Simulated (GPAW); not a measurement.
**Optical spectrum of CdTe, level by level**

How far do the settings move the optical read-outs of CdTe? The cell comes from an older database entry, whose edges can differ from later determinations, mostly by under a per cent.

Calculated with GPAW 26.7.0; DFT, LDA, plane-wave PAW (GPAW data sets), scalar-relativistic, RPA, optical limit.

The database entry behind the starting cell differs from later determinations by our own check (an axis about 1.1 % short against later determinations), so it need not match the best structure at ambient conditions.

### 1. Set-up

Symmetry: F-43m, No. 216, cubic system. The conventional cell has a = 6.410 Å, b = 6.410 Å, c = 6.410 Å, α = 90.00°, β = 90.00°, γ = 90.00°. Nearest to Te lie 4 Cd at 2.78 Å. Cd has 4 Te at 2.78 Å nearest. Farther neighbours and most contacts between anions are not listed.

### 2. Ground state

The self-consistent density comes first; it also tells whether there is a gap, which decides the occupations and the need for a Drude term.

This step: DFT, LDA, plane-wave PAW (GPAW data sets), scalar-relativistic, ground state (GPAW 26.7.0).

File gs.py:

```python
from ase import Atoms
from ase.dft.bandgap import bandgap
from gpaw import GPAW, PW, FermiDirac

atoms = Atoms(['Te', 'Cd'],
              cell=[[0.00000000, 3.20500000, 3.20500000],
                    [3.20500000, 0.00000000, 3.20500000],
                    [3.20500000, 3.20500000, 0.00000000]],
              scaled_positions=[[0.75000000, 0.75000000, 0.75000000],
                                [0.00000000, 0.00000000, 0.00000000]],
              pbc=[True, True, True])
atoms.calc = GPAW(mode=PW(450), xc='LDA', kpts={'size': (6, 6, 6), 'gamma': True},
                  occupations=FermiDirac(0.05), maxiter=150, txt='gs.txt')
print('energy (eV)', atoms.get_potential_energy())
print('Fermi level (eV)', atoms.calc.get_fermi_level())
print('valence electrons', atoms.calc.get_number_of_electrons())
print('gap (eV)', bandgap(atoms.calc, output=None)[0])
print('direct gap (eV)', bandgap(atoms.calc, direct=True, output=None)[0])
atoms.calc.write('gs.gpw')
```

Started as:

```sh
OMP_NUM_THREADS=1 python gs.py
```

Numbers of over 12 decimals in the logs are rounded to 6 here.

What it wrote:

```text
__  _  _
 | _ |_)|_||  |
 |__||  | ||/\| - 26.7.0

Versions:
  Python: 3.12.14
  ASE:    3.29.0
  Numpy:  2.5.5
  Scipy:  1.18.1
  Libxc:  7.0.0

Input parameters:
  mode=PW(ecut=450.000000),
  kpts=MonkhorstPack(size=(6, 6, 6), gamma=True),
  maxiter=150,
  occupations=Occupations(name='fermi-dirac', width=0.05, fixmagmom=False),
  xc=XC(name='LDA')

Diagonalizing LCAO Hamiltonian
Converting LCAO to pw mode

[...]
|          1 |        -4.573 |     2.000 |
|          2 |        -4.573 |     2.000 |
[...]
|         11 |         8.267 |     0.000 |
|         12 |         8.267 |     0.000 |

Gap: 0.608 eV
Transition (v -> c):
  (s=0, k=0, n=8, [0.00, 0.00, 0.00]) -> (s=0, k=0, n=9, [0.00, 0.00, 0.00])
No difference between direct/indirect transitions

--- standard output ---
energy (eV) -6.296812
Fermi level (eV) 4.109931
valence electrons 18.0
gap (eV) 0.608016
direct gap (eV) 0.608016
[key lines of the parts left out:]
Converged in 8 steps
Free energy:      -6.296825
dipole moment: (-16.657093, -16.657093, -16.657093)  # |e|*Ang
```

The job ended after 5.4 s (1 thread of Arm Neoverse V2, shared host; peak memory 0.14 GiB).

Read-outs, printed or worked out from the files:

- energy: -6.297 eV
- Fermi energy: 4.110 eV
- gap on the k-mesh: 0.6080 eV
- direct gap on the mesh: 0.6080 eV
- electrons: 18

There is a gap, 0.61 eV on this mesh (points off the mesh can give less), so no carriers' term is needed.

### 3. Bands for the response

At the fixed density, many empty bands are solved on the mesh of the response, since the spectrum sums over them.

This step: DFT, LDA, plane-wave PAW (GPAW data sets), scalar-relativistic, bands at fixed density (GPAW 26.7.0).

File nscf.py:

```python
from ase.dft.bandgap import bandgap
from gpaw import GPAW, FermiDirac

calc = GPAW('gs.gpw').fixed_density(kpts={'size': (12, 12, 12), 'gamma': True}, nbands=48, convergence={'bands': 42},
                                    occupations=FermiDirac(0.001), txt='nscf.txt')
print('gap (eV)', bandgap(calc, output=None)[0])
print('direct gap (eV)', bandgap(calc, direct=True, output=None)[0])
print('top band over the Fermi level (eV)', min(calc.get_eigenvalues(kpt=k)[41] for k in range(len(calc.get_ibz_k_points()))) - calc.get_fermi_level())
calc.write('full.gpw', mode='all')
```

Started as:

```sh
OMP_NUM_THREADS=1 python nscf.py
```

What it wrote:

```text
Diagonalizing LCAO Hamiltonian
Converting LCAO to pw mode
convergence criteria:
- Maximum integral of absolute [eigenst]ate change: 4e-08 eV^2 / valence electron
maximum number of iterations: 150

SCF iterations
|iter     |      energy | eigst |  dens |
|iter:   1||             | +3.67 |       |
|iter:   2||             | +2.31 |       |
|iter:   3||             | +1.36 |       |
[...]
|iter:  13||             | -6.40 |       |
|iter:  14||             | -7.02 |       |
|iter:  15||             | -7.50c|       |
SCF steps: 15
  __  _  _
 | _ |_)|_||  |
 |__||  | ||/\| - 26.7.0

Versions:
  Python: 3.12.14
  ASE:    3.29.0
  Numpy:  2.5.5
  Scipy:  1.18.1
  Libxc:  7.0.0

Input parameters:
  mode=PW(ecut=450.000000),
  convergence={'bands': 42},
  gpts=array([24, 24, 24]),
  kpts=MonkhorstPack(size=(12, 12, 12), gamma=True),
  maxiter=150,
  nbands=48,
  occupations=Occupations(name='fermi-dirac', width=0.001, fixmagmom=False),
  parallel={},
  xc=XC(name='LDA')

--- standard output ---
gap (eV) 0.608016
direct gap (eV) 0.608016
top band over the Fermi level (eV) 29.976780
```

The job ended after 2 min (1 thread; peak memory 0.25 GiB).

### 4. Dielectric function, RPA

Transitions between filled and empty bands, summed over the zone, give the optical response, so mesh, band count and broadening shape it.

The induced potential is part of this response.

This step: DFT, LDA, plane-wave PAW (GPAW data sets), scalar-relativistic, RPA, optical limit (GPAW 26.7.0).

File df.py:

```python
from gpaw.response.df import DielectricFunction

df = DielectricFunction('full.gpw', frequencies={'type': 'nonlinear', 'domega0': 0.03, 'omega2': 8},
                        ecut=50,
                        eta=0.15,
                        nbands=42,
                        txt='df.txt')
for direction in ['x']:
    df.get_dielectric_function(xc='RPA', direction=direction, filename=f'df_{direction}.csv')
```

Started as:

```sh
OMP_NUM_THREADS=1 python df.py
```

What it wrote:

```text
Using integrator: PointIntegrator
NonLinearFrequencyDescriptor(from 0.000 to 44.848 eV, 451 points)
Nonperiodic BCs:  [False False False]
Using integrator: PointIntegrator
NonLinearFrequencyDescriptor(from 0.000 to 44.848 eV, 451 points)
Nonperiodic BCs:  [False False False]

Calculating chi0 body with:
    Ground state adapter containing:
    Number of spins: 1
    Number of kpoints: 1728
    Number of irreducible kpoints: 72
    Number of completely occupied states: 9
    Number of partially occupied states: 9

    Linear response parametrization:
    q_c: [0.0, 0.0, 0.0]
[...]
Calculating chi0 optical extensions with:
    Ground state adapter containing:
    Number of spins: 1
    Number of kpoints: 1728
    Number of irreducible kpoints: 72
    Number of completely occupied states: 9
    Number of partially occupied states: 9

    Linear response parametrization:
    Number of frequency points: 451
    Planewave cutoff: 50.0
    Number of bands: 42
    Number of planewaves: 59
    Broadening (eta): 0.15
Integrating chi0 head and wings.

Symmetries of q_c:
    Direct symmetries (Uq -> q): 24
    Indirect symmetries (TUq -> q): 24
In total 48 allowed symmetries.

72 groups of equivalent kpoints. 95.833333% reduction.

Integral kind: spectral function wings
```

The job ended after 14 s (1 thread; peak memory 0.3 GiB).

Numbers from this step:

```
electronic dielectric constant ε∞, mean over x, y and z (by symmetry where fewer were run) : 9.562
centre of weight of the strongest loss peak in the window                                  : 14.13 eV
```

The Im ε, E ∥ x has structure finer than the step of the table below, so its rows give means over 1 eV, whole bins alone (the curve runs from 0 to 29.9 eV). Peaks (eV: height): 0.6: 2.69, 3.0: 8.28, 4.4: 13.2, 6.0: 7.01.

Sum at mesh points, not converged in k; values under the direct gap are tails of Lorentzian lines. The Im ε, E ∥ x by photon energy; means over each step:

```tsv
photon energy (eV)	Im ε, E ∥ x
1	1.87
2	3.81
3	6.89
4	8.28
5	8.24
6	5.99
7	3.70
8	2.30
9	1.45
10	1.09
11	0.950
12	0.734
13	0.683
14	0.609
15	0.465
16	0.447
17	0.366
18	0.359
19	0.370
20	0.363
21	0.317
22	0.298
23	0.271
24	0.247
25	0.243
26	0.225
27	0.235
28	0.220
29	0.186
```

### 5. Bootstrap kernel with scissors of 1 eV

A long-range kernel whose strength is iterated with ε.

This step: DFT, LDA, plane-wave PAW (GPAW data sets), scalar-relativistic, linear-response TDDFT with the bootstrap kernel, optical limit (GPAW 26.7.0).

Changes to df.py since step 4:

```diff
@@ -6,4 +6,5 @@
                         nbands=42,
+                        eshift=1,
                         txt='df.txt')
 for direction in ['x']:
-    df.get_dielectric_function(xc='RPA', direction=direction, filename=f'df_{direction}.csv')
+    df.get_dielectric_function(xc='Bootstrap', direction=direction, filename=f'df_{direction}.csv')
```

Started as:

```sh
OMP_NUM_THREADS=1 python df.py
```

What it wrote:

```text
Using integrator: PointIntegrator
NonLinearFrequencyDescriptor(from 0.000 to 44.848 eV, 451 points)
Nonperiodic BCs:  [False False False]
Using integrator: PointIntegrator
NonLinearFrequencyDescriptor(from 0.000 to 44.848 eV, 451 points)
Nonperiodic BCs:  [False False False]

Calculating chi0 body with:
    Ground state adapter containing:
    Number of spins: 1
    Number of kpoints: 1728
    Number of irreducible kpoints: 72
    Number of completely occupied states: 9
    Number of partially occupied states: 9

    Linear response parametrization:
    q_c: [0.0, 0.0, 0.0]
[...]
Calculating chi0 optical extensions with:
    Ground state adapter containing:
    Number of spins: 1
    Number of kpoints: 1728
    Number of irreducible kpoints: 72
    Number of completely occupied states: 9
    Number of partially occupied states: 9

    Linear response parametrization:
    Number of frequency points: 451
    Planewave cutoff: 50.0
    Number of bands: 42
    Number of planewaves: 59
    Broadening (eta): 0.15
Integrating chi0 head and wings.

Symmetries of q_c:
    Direct symmetries (Uq -> q): 24
    Indirect symmetries (TUq -> q): 24
In total 48 allowed symmetries.

72 groups of equivalent kpoints. 95.833333% reduction.

Integral kind: spectral function wings
```

Elapsed: 14 s, on 1 thread; peak memory 0.3 GiB.

This step gave:

- electronic dielectric constant ε∞, mean over x, y and z (by symmetry where fewer were run): 8.050
- main peak of Im epsilon, first axis: 5.362 eV
- centre of weight of the strongest loss peak in the window: 15.58 eV

The Im ε has structure finer than the step of the table below, so its rows give means over 1 eV, whole bins alone (the curve runs from 0 to 29.9 eV). Peaks (eV: height): base run 0.6: 2.69, 3.0: 8.28, 4.4: 13.2, 6.0: 7.01; bootstrap kernel with scissors of 1 eV 1.6: 3.59, 3.9: 10.1, 5.4: 14.3, 7.0: 6.57.

The runs together. The Im ε by photon energy; means over each step:

```tsv
photon energy (eV)	base run	bootstrap kernel with scissors of 1 eV
1	1.87	0.568
2	3.81	2.54
3	6.89	5.24
4	8.28	8.39
5	8.24	9.64
6	5.99	7.70
7	3.70	5.60
8	2.30	3.37
9	1.45	2.13
10	1.09	1.37
11	0.950	1.05
12	0.734	0.927
13	0.683	0.718
14	0.609	0.673
15	0.465	0.601
16	0.447	0.461
17	0.366	0.446
18	0.359	0.366
19	0.370	0.360
20	0.363	0.372
21	0.317	0.364
22	0.298	0.319
23	0.271	0.300
24	0.247	0.273
25	0.243	0.250
26	0.225	0.245
27	0.235	0.227
28	0.220	0.236
29	0.186	0.221
```

ε∞ goes from 9.56 to 8.05 and the centre of weight of the strongest loss peak goes from 14.1 to 15.6 eV, at about the same cost with the bands' step included (this step alone took 14 s, against 14 s). Kernel and scissors change together here, so their effects are mixed.

### 6. Broadening, 0.5 eV

Only the lines' width or shape changes, not the transitions.

This step: DFT, LDA, plane-wave PAW (GPAW data sets), scalar-relativistic, RPA, optical limit (GPAW 26.7.0).

File df.py:

```python
from gpaw.response.df import DielectricFunction

df = DielectricFunction('full.gpw', frequencies={'type': 'nonlinear', 'domega0': 0.03, 'omega2': 8},
                        ecut=50,
                        eta=0.5,
                        nbands=42,
                        txt='df.txt')
for direction in ['x']:
    df.get_dielectric_function(xc='RPA', direction=direction, filename=f'df_{direction}.csv')
```

Started as:

```sh
OMP_NUM_THREADS=1 python df.py
```

What it wrote:

```text
Using integrator: PointIntegrator
NonLinearFrequencyDescriptor(from 0.000 to 44.848 eV, 451 points)
Nonperiodic BCs:  [False False False]
Using integrator: PointIntegrator
NonLinearFrequencyDescriptor(from 0.000 to 44.848 eV, 451 points)
Nonperiodic BCs:  [False False False]

Calculating chi0 body with:
    Ground state adapter containing:
    Number of spins: 1
    Number of kpoints: 1728
    Number of irreducible kpoints: 72
    Number of completely occupied states: 9
    Number of partially occupied states: 9

    Linear response parametrization:
    q_c: [0.0, 0.0, 0.0]
[...]
Calculating chi0 optical extensions with:
    Ground state adapter containing:
    Number of spins: 1
    Number of kpoints: 1728
    Number of irreducible kpoints: 72
    Number of completely occupied states: 9
    Number of partially occupied states: 9

    Linear response parametrization:
    Number of frequency points: 451
    Planewave cutoff: 50.0
    Number of bands: 42
    Number of planewaves: 59
    Broadening (eta): 0.5
Integrating chi0 head and wings.

Symmetries of q_c:
    Direct symmetries (Uq -> q): 24
    Indirect symmetries (TUq -> q): 24
In total 48 allowed symmetries.

72 groups of equivalent kpoints. 95.833333% reduction.

Integral kind: spectral function wings
```

Elapsed: 15 s, on 1 thread; peak memory 0.3 GiB.

Numbers from this step:

| Quantity | Value |
| --- | --- |
| electronic dielectric constant ε∞, mean over x, y and z (by symmetry where fewer were run) | 8.931 |
| centre of weight of the strongest loss peak in the window | 14.34 eV |

The Im ε has structure finer than the step of the table below, so its rows give means over 1 eV, whole bins alone (the curve runs from 0 to 29.9 eV). Peaks (eV: height): base run 0.6: 2.69, 3.0: 8.28, 4.4: 13.2, 6.0: 7.01; broadening, 0.5 eV 4.5: 8.43.

The runs together. Table of Im ε by photon energy; means over each step:

```tsv
photon energy (eV)	base run	broadening, 0.5 eV
1	1.87	1.70
2	3.81	3.66
3	6.89	5.98
4	8.28	7.25
5	8.24	7.28
6	5.99	5.43
7	3.70	3.73
8	2.30	2.42
9	1.45	1.63
10	1.09	1.22
11	0.950	0.999
12	0.734	0.813
13	0.683	0.712
14	0.609	0.628
15	0.465	0.511
16	0.447	0.461
17	0.366	0.401
18	0.359	0.379
19	0.370	0.379
20	0.363	0.363
21	0.317	0.328
22	0.298	0.303
23	0.271	0.279
24	0.247	0.257
25	0.243	0.245
26	0.225	0.233
27	0.235	0.232
28	0.220	0.217
29	0.186	0.191
```

ε∞ goes from 9.56 to 8.93 and the centre of weight of the strongest loss peak goes from 14.1 to 14.3 eV, at about the same cost with the bands' step included (this step alone took 15 s, against 14 s).

[end of part 1 of 2]

[Machine, clock and banner lines and Python warnings are left out of the logs.]

[Logs are printed without paths, hosts, clocks, repeated set-up lines and the standing remarks that a program may print on its own settings, such as how far it seeks lower states.]

[Hosts, paths, dates, database ids (printed as entryN), source tags and the programs' standing remarks are cut or masked in the printed files.]
